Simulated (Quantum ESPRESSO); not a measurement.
# Projected density of states of magnetic LiCuO2

Wanted: the exchange-split electronic structure of LiCuO2.

Program: Quantum ESPRESSO 7.5. Level of theory: PBE; plane waves with GBRV 1.5 PBE potentials, no spin-orbit coupling. Results are calculated unless marked as measured.

### Step 1. The structure

Symmetry: P3m1, No. 156, trigonal system. Conventional cell: a = 2.968 Å, b = 2.968 Å, c = 5.090 Å, α = 90.00°, β = 90.00°, γ = 120.00°. Nearest to Li lie 4 O at 1.89 to 2.00 Å. Nearest to Cu lie 6 O at 1.99 to 2.07 Å. O has 3 Li at 2.00 Å and 3 Cu at 2.07 Å nearest. O has 1 Li at 1.89 Å and 3 Cu at 1.99 Å nearest. Farther neighbours and most contacts between anions are not listed.

The cell comes from Materials Project 2023-11-01, a database of computed structures, and need not be the stable phase.

### Step 2. The magnetic state

This state came out lowest in a comparison of starts that is told elsewhere.

Contents of pw.in:

```
&CONTROL
  calculation = 'scf'
  prefix = 'pwscf'
  outdir = './tmp'
  pseudo_dir = './pseudo'
  disk_io = 'low'
  tprnfor = .true.
  tstress = .true.
/
&SYSTEM
  ibrav = 0
  celldm(1) = 8
  nat = 8
  ntyp = 4
  ecutwfc = 40
  ecutrho = 280
  nbnd = 50
  occupations = 'smearing'
  smearing = 'fd'
  degauss = 0.00734986
  nspin = 2
  starting_magnetization(1) = 0
  starting_magnetization(2) = 0.0526
  starting_magnetization(3) = -0.0526
  starting_magnetization(4) = 0
/
&ELECTRONS
  conv_thr = 1.6d-08
  electron_maxstep = 150
  mixing_beta = 0.3
/
ATOMIC_SPECIES
Li      6.9400 li_pbe_v1.4.uspp.F.UPF
Cu1    63.5460 cu_pbe_v1.2.uspp.F.UPF
Cu2    63.5460 cu_pbe_v1.2.uspp.F.UPF
O      15.9990 o_pbe_v1.2.uspp.F.UPF
CELL_PARAMETERS alat
   0.7011974211896    0.0000000000000    0.0000000000000
  -0.3505987106066    0.6072547798102    0.0000000000000
   0.0000000000000    0.0000000000000    2.4048890877753
ATOMIC_POSITIONS crystal
Li      0.0000000000    0.0000000000    0.2982375000
Li      0.0000000000    0.0000000000    0.7982375000
Cu1     0.3333333300    0.6666666700    0.0137285000
Cu2     0.3333333300    0.6666666700    0.5137285000
O       0.6666666700    0.3333333300    0.3998815000
O       0.6666666700    0.3333333300    0.8998815000
O       0.0000000000    0.0000000000    0.1126525000
O       0.0000000000    0.0000000000    0.6126525000
K_POINTS automatic
8 8 2 0 0 0
```

The run is started by

```sh
> OMP_NUM_THREADS=1 mpirun -n 2 pw.x -nk 2 -in pw.in > pw.out
```

What it wrote:

```text
Program PWSCF v.7.5 starts

     Message from routine setup:
     using ibrav=0 with symmetry is DISCOURAGED, use correct ibrav instead

     K-points division:     npool     =       2
     Subspace diagonalization in iterative solution of the eigenvalue problem:

     bravais-lattice index     =            0
     lattice parameter (alat)  =       8.0000  a.u.
     unit-cell volume          =     524.2957 (a.u.)^3
     number of atoms/cell      =            8
     number of atomic types    =            4
     number of electrons       =        68.00
     number of Kohn-Sham states=           50
     kinetic-energy cutoff     =      40.0000  Ry
     charge density cutoff     =     280.0000  Ry
     scf convergence threshold =      1.6E-08
     mixing beta               =       0.3000
     number of iterations used =            8  plain     mixing
     Exchange-correlation= SLA  PW   PBE  PBE
                           (   1   4   3   4   0   0   0)

     celldm(1)=   8.000000  celldm(2)=   0.000000  celldm(3)=   0.000000
     celldm(4)=   0.000000  celldm(5)=   0.000000  celldm(6)=   0.000000

     crystal axes: (cart. coord. in units of alat)
               a(1) = (   0.701197   0.000000   0.000000 )
               a(2) = (  -0.350599   0.607255   0.000000 )
               a(3) = (   0.000000   0.000000   2.404889 )

     reciprocal axes: (cart. coord. in units 2 pi/alat)
               b(1) = (  1.426132  0.823378 -0.000000 )
               b(2) = (  0.000000  1.646755  0.000000 )
               b(3) = (  0.000000 -0.000000  0.415820 )

     PseudoPot. # 1 for Li read from file:
     li_pbe_v1.4.uspp.F.UPF
     Pseudo is Ultrasoft, Zval =  3.0

     PseudoPot. # 2 for Cu read from file:
     cu_pbe_v1.2.uspp.F.UPF
     Pseudo is Ultrasoft + core correction, Zval = 19.0

     PseudoPot. # 3 for Cu read from file:
     cu_pbe_v1.2.uspp.F.UPF
     Pseudo is Ultrasoft + core correction, Zval = 19.0

     PseudoPot. # 4 for O  read from file:
     o_pbe_v1.2.uspp.F.UPF
     Pseudo is Ultrasoft + core correction, Zval =  6.0

     atomic species   valence    mass     pseudopotential
     Li                3.00     6.94000     Li( 1.00)
     Cu1              19.00    63.54600     Cu( 1.00)
     Cu2              19.00    63.54600     Cu( 1.00)
     O                 6.00    15.99900     O ( 1.00)

     Starting magnetic structure
     atomic species   magnetization
     Li              0.000
     Cu1             0.053
     Cu2            -0.053
     O               0.000

      6 Sym. Ops. (no inversion) found

   Cartesian axes

     site n.     atom                  positions (alat units)
         1        Li     tau(   1) = (   0.0000000   0.0000000   0.7172281  )
         2        Li     tau(   2) = (   0.0000000   0.0000000   1.9196727  )
         3        Cu1    tau(   3) = (  -0.0000000   0.4048365   0.0330155  )
         4        Cu2    tau(   4) = (  -0.0000000   0.4048365   1.2354601  )
         5        O      tau(   5) = (   0.3505987   0.2024183   0.9616707  )
         6        O      tau(   6) = (   0.3505987   0.2024183   2.1641152  )
         7        O      tau(   7) = (   0.0000000   0.0000000   0.2709168  )
         8        O      tau(   8) = (   0.0000000   0.0000000   1.4733613  )

     number of k points=    20  Fermi-Dirac smearing, width (Ry)=  0.0073
                       cart. coord. in units 2pi/alat
        k(    1) = (   0.0000000   0.0000000   0.0000000), wk =   0.0078125
        k(    2) = (   0.0000000   0.0000000  -0.2079098), wk =   0.0078125
        k(    3) = (   0.0000000   0.2058444   0.0000000), wk =   0.0468750
        k(    4) = (   0.0000000   0.2058444  -0.2079098), wk =   0.0468750
        k(    5) = (   0.0000000   0.4116888   0.0000000), wk =   0.0468750
        [... 15 further k-points ...]

     Dense  grid:    41461 G-vectors     FFT dimensions: (  30,  30, 108)

     Smooth grid:    17981 G-vectors     FFT dimensions: (  24,  24,  80)

     Check: negative core charge=   -0.000003
     Generating pointlists ...
     new r_m :   0.1841 (alat units)  1.4728 (a.u.) for type    1
     new r_m :   0.1937 (alat units)  1.5496 (a.u.) for type    2
     new r_m :   0.1937 (alat units)  1.5496 (a.u.) for type    3
     new r_m :   0.1841 (alat units)  1.4728 (a.u.) for type    4

     Initial potential from superposition of free atoms

     starting charge      65.0985, renormalised to      68.0000
     Starting wfcs are   52 randomized atomic wfcs

     Self-consistent Calculation

     iteration #  1     ecut=    40.00 Ry     beta= 0.30
     Davidson diagonalization with overlap
     ethr =  1.00E-02,  avg # of iterations =  4.4

     total energy              =    -959.96125479 Ry
     estimated scf accuracy    <      15.93660827 Ry

     total magnetization       =    -0.01 Bohr mag/cell
     absolute magnetization    =     3.29 Bohr mag/cell

     iteration #  2     ecut=    40.00 Ry     beta= 0.30
     Davidson diagonalization with overlap
     ethr =  1.00E-02,  avg # of iterations =  3.0

     total energy              =    -965.15822873 Ry
     estimated scf accuracy    <       9.51285262 Ry

     total magnetization       =     0.01 Bohr mag/cell
     absolute magnetization    =     0.52 Bohr mag/cell

     [... further iterations left out ...]

     iteration # 20     ecut=    40.00 Ry     beta= 0.30
     Davidson diagonalization with overlap
     ethr =  3.85E-10,  avg # of iterations =  1.0

     total energy              =    -965.70452815 Ry
     estimated scf accuracy    <       0.00000006 Ry

     total magnetization       =    -0.00 Bohr mag/cell
     absolute magnetization    =     3.94 Bohr mag/cell

     iteration # 21     ecut=    40.00 Ry     beta= 0.30
     Davidson diagonalization with overlap
     ethr =  8.24E-11,  avg # of iterations =  2.0

     Magnetic moment per site  (integrated on atomic sphere of radius R)
     atom   1 (R=0.184)  charge=  2.1186  magn= -0.0040
     atom   2 (R=0.184)  charge=  2.1186  magn=  0.0040
     atom   3 (R=0.194)  charge= 16.4211  magn=  0.8892
     atom   4 (R=0.194)  charge= 16.4211  magn= -0.8892
     atom   5 (R=0.184)  charge=  5.1693  magn= -0.3673
     atom   6 (R=0.184)  charge=  5.1693  magn=  0.3673
     atom   7 (R=0.184)  charge=  5.1394  magn=  0.5203
     atom   8 (R=0.184)  charge=  5.1394  magn= -0.5203

     End of self-consistent calculation

     [... lines left out ...]
     the Fermi energy is     7.3670 ev

!    total energy              =    -965.70452816 Ry
     estimated scf accuracy    <          8.2E-09 Ry
     smearing contrib. (-TS)   =      -0.00436306 Ry
     internal energy E=F+TS    =    -965.70016510 Ry

     The total energy is F=E-TS. E is the sum of the following terms:
     one-electron contribution =    -865.99084846 Ry
     hartree contribution      =     460.31031482 Ry
     xc contribution           =    -113.47063809 Ry
     ewald contribution        =    -446.54899337 Ry

     total magnetization       =    -0.00 Bohr mag/cell
     absolute magnetization    =     3.94 Bohr mag/cell

     convergence has been achieved in  21 iterations

     Forces acting on atoms (cartesian axes, Ry/au):

     atom    1 type  1   force =     0.00000000   -0.00000000    0.00019274
     atom    2 type  1   force =     0.00000000    0.00000000    0.00018940
     atom    3 type  2   force =     0.00000000    0.00000000    0.00250949
     atom    4 type  3   force =     0.00000000    0.00000000    0.00246779
     atom    5 type  4   force =     0.00000000    0.00000000   -0.00442939
     atom    6 type  4   force =     0.00000000   -0.00000000   -0.00441886
     atom    7 type  4   force =     0.00000000    0.00000000    0.00173829
     atom    8 type  4   force =     0.00000000    0.00000000    0.00175053

     Total force =     0.007596     Total SCF correction =     0.000171

     Computing stress (Cartesian axis) and pressure

          total   stress  (Ry/bohr**3)                   (kbar)     P=        6.78
   0.00007185   0.00000000   0.00000000           10.57        0.00        0.00
   0.00000000   0.00007185   0.00000000            0.00       10.57        0.00
   0.00000000   0.00000000  -0.00000548            0.00        0.00       -0.81

=------------------------------------------------------------------------------=
   JOB DONE.
=------------------------------------------------------------------------------=
```

Wall time 76 s (2 MPI ranks of Arm Neoverse V2, shared host); peak memory 0.41 GiB; 2.5 min of CPU time.

Spin moment in the atom's sphere by atom:

```
atom  spin moment in the atom's sphere (μB)
 Li1                                 -0.004
 Li2                                  0.004
 Cu3                                  0.889
 Cu4                                 -0.889
  O5                                 -0.367
  O6                                  0.367
  O7                                  0.520
  O8                                 -0.520
```

This step gave:

- smearing term TS: 0.05936 eV
- pressure: 0.6777 GPa
- magnetization: 0 μB
- absolute magnetization: 3.945 μB
- final state: antiferromagnetic

(Continued in part 2 of 2.)

[Logs and program files are shortened in this print: banners, set-up blocks, solver, clock and traceback lines can be left out without a mark of their own.]

[Logs are printed without paths, hosts, clocks, repeated set-up lines and the standing remarks that a program may print on its own settings, such as how far it seeks lower states.]

[Hosts, paths, dates, database ids (printed as entryN), source tags and the programs' standing remarks are cut or masked in the printed files.]

[Where a cell is said to come from a database of computed structures, the database is the Materials Project.]
